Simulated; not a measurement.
# RbS3I (model structure): convergence and level of theory in optics, part 2 of 2

How far do the settings move the optical read-outs of RbS3I (model structure)? The structure is a model built here, which may or may not match a known phase. It was built so: All K replaced by Rb and O replaced by S in the R3m structure of KIO3.

DFT, PBE, plane-wave PAW, default files, scalar-relativistic, independent-particle optical response without local fields.

So far, electronic dielectric constant ε∞, mean over x, y and z (by symmetry where fewer were run): step 3 (spectrum) 8.60.

**6. All-electron LAPW**

The same functional with all electrons and no frozen core.

This step: DFT, PBE, all-electron LAPW, scalar-relativistic, independent-particle optical response without local fields.

The input, input.yaml:

```yaml
crystal:
  lattice:
    - [3.6202729712, 2.0901655745, 3.7708490357]
    - [-3.6202729712, 2.0901655745, 3.7708490357]
    - [0.0, -4.1803311489, 3.7708490357]
  atoms:
    - { symbol: I, position: [0.4828534355, 0.4828534355, 0.4828534355] }
    - { symbol: Rb, position: [0.0035695413, 0.0035695413, 0.0035695413] }
    - { symbol: S, position: [0.058937576, 0.5797697236, 0.5797697236] }
    - { symbol: S, position: [0.5797697236, 0.5797697236, 0.058937576] }
    - { symbol: S, position: [0.5797697236, 0.058937576, 0.5797697236] }
kpoints:
  mp_grid: { grid: [4, 4, 4] }
scf:
  occupations: { method: fixed }
hamiltonian:
  xc: pbe
  pseudopotentials: { kind: all_electron, lapw: {} }
output:
  optics:
    e_range: [0, 22]
    de: 0.05
    sigma: 0.15
    nscf_kmesh: { grid: [6, 6, 6] }
    bands: { spectra_wanted_up_to: 22 }
```

Started as:

```
> dft run input.yaml --threads 4 --pin off --max-ram 8192MiB --backend cpu --events-out ev --progress --plain --runs-dir out
```

Numbers of over 12 decimals in the logs are rounded to 6 here.

What it wrote:

```text
[...]
Crystal: 5 atoms, lattice volume = 171.203 Å³
Basis set: ecut = 339.828987 eV, 2435 PW (Γ), exchange–correlation at level 2
Bands: 57, of which v1, the nominal top of the filled ones, is band 47 counted from 1 (46 counted from 0)
[...]
k-points: 13 of 64 (time reversal used)
[...]
SCF 1 converged in 13 iterations: F = -307352.415442 eV  dr2 = 8.30e-12
[...]
SCF converged after 13 iterations
Free energy (F): -307352.415442 eV
[...]
Fermi energy:    4.205135 eV
[...]
(head of the table of spectra)
# eps_inf(xx yy zz) = 10.754701 10.754701 5.021935
# eps_inf_bands = summed_not_served
# eps_inf_summed_bands(xx yy zz) = 10.754701 10.754701 5.021935
# eps_inf_relative_error = 0.0492
# f_sum_n_eff(xx yy zz) = 42.674045 42.674045 42.378846 of n_electrons = 94.000000
# n_bands = 136
# n_bands_set_by = photon_energy
# valid_up_to_ev = 31.529864
# evaluated_top_ev = 325.400000
```

Elapsed: 52 s, on 4 threads of Intel Xeon 6975P-C (Granite Rapids), shared host; peak memory 1.4 GiB; 3.4 min of CPU time.

Numbers from this step:

```
electronic dielectric constant ε∞, mean over x, y and z (by symmetry where fewer were run) : 8.844
least direct gap on the mesh                                                               : 0.4368 eV
bands summed                                                                               : 136
spectra valid up to                                                                        : 31.53 eV
electrons in the f-sum                                                                     : 42.67
```

The sum runs over mesh points 0.19 Å⁻¹ apart with no interpolation, so peaks are partly noise of the mesh and static values carry its error.

The Im ε, E ∥ x or y has structure finer than the step of the table below, so its rows give means over 0.5 eV, whole bins alone (the curve runs from 0 to 22 eV). Peaks (eV: height): base run 2.50: 10.8, 7.05: 8.50; all-electron LAPW 1.30: 7.99, 1.80: 10.2, 2.40: 10.9, 6.90: 8.58.

The runs together, line E ∥ x or y. Im ε, E ∥ x or y against photon energy; means over each step:

```
photon energy (eV)  base run  all-electron LAPW
               0.5     0.438               1.12
               1.0      3.55               3.40
               1.5      6.69               6.67
               2.0      9.38               9.54
               2.5      10.4               10.5
               3.0      7.84               7.66
               3.5      4.87               5.01
               4.0      3.00               2.98
               4.5      1.38               1.36
               5.0     0.737              0.823
               5.5      1.98               1.94
               6.0      3.71               3.75
               6.5      5.52               5.36
               7.0      7.88               7.99
               7.5      5.65               5.58
               8.0      4.09               4.17
               8.5      3.61               3.60
               9.0      2.65               2.66
               9.5      1.78               1.77
              10.0      1.74               1.73
              10.5      1.48               1.49
              11.0      1.14               1.14
              11.5      1.23               1.24
              12.0      1.27               1.25
              12.5      1.22               1.22
              13.0     0.928              0.922
              13.5     0.801              0.796
              14.0     0.671              0.685
              14.5     0.594              0.584
              15.0     0.608              0.620
              15.5     0.656              0.651
              16.0     0.980              0.978
              16.5      1.11               1.11
              17.0     0.993              0.997
              17.5      1.11               1.12
              18.0     1.000              0.986
              18.5     0.919              0.921
              19.0     0.768              0.765
              19.5     0.579              0.579
              20.0     0.402              0.401
              20.5     0.385              0.384
              21.0     0.343              0.335
              21.5     0.283              0.295
```

ε∞ goes from 8.60 to 8.84 and the least direct gap goes from 0.434 to 0.437 eV, at 1.8 times the base run's time. This run lacks the estimate for the higher bands; the summed bands alone gave 8.59 in the other. Part of this change is the error of a sum at mesh points without interpolation, not the method.

**7. The ladder**

Times are for 4 threads of Intel Xeon 6975P-C (Granite Rapids), shared host. The runs compared:

```
no.                                              run  electronic dielectric constant ε∞, mean over x, y and z (by symmetry where fewer were run)  least direct gap on the mesh (eV)  time  memory (GiB)
  1                                         spectrum                                                                                       8.603                             0.4342  29 s           1.7
  2  sum at the mesh points, 6×6×6 (k not converged)                                                                                       8.884                             0.4342  12 s          0.84
  3                            norm-conserving files                                                                                       8.690                             0.4189  53 s           2.5
  4              all-electron LAPW (k not converged)                                                                                       8.844                             0.4368  52 s           1.4
```

**8. Results**

- electronic dielectric constant ε∞, mean over x, y and z (by symmetry where fewer were run) (independent particles): 8.60
- absorption onset, first axis (α over 10⁴ cm⁻¹, or the direct gap if that lies higher): 0.661 eV
- main peak of Im epsilon, first axis: 2.52 eV
- photocurrent from vertical transitions in a film 500 nm thick on a perfect mirror (two passes), AM1.5G, no front reflection, all carriers collected: 61.6 mA/cm²

What this shows: ε∞ moves most in “sum at the mesh points, 6×6×6” (+3 %), “all-electron LAPW” (+3 %, partly through the sum over k) and “norm-conserving files” (+1 %). The absorption coefficient passes 10⁴ cm⁻¹ at 0.66 eV, in the infrared, so it absorbs across the visible. Across the runs of step 7 the electronic dielectric constant ε∞, mean over x, y and z (by symmetry where fewer were run) runs from 8.60 (spectrum) to 8.88 (sum at the mesh points, 6×6×6 (k not converged)), while the wall time spans a factor of 4.3. Excitons and phonon-assisted transitions are missing, and so are local fields; PBE gaps are as a rule too small, which pulls the onset down and ε∞ up. In the base run ε includes the program's bounded estimate of what the bands above those summed add. Spin-orbit coupling is left out although heavy atoms are present.

[Logs are printed without paths, hosts, clocks, repeated set-up lines and the standing remarks that a program may print on its own settings, such as how far it seeks lower states.]

[Hosts, paths, dates, database ids (printed as entryN), source tags and the programs' standing remarks are cut or masked in the printed files.]
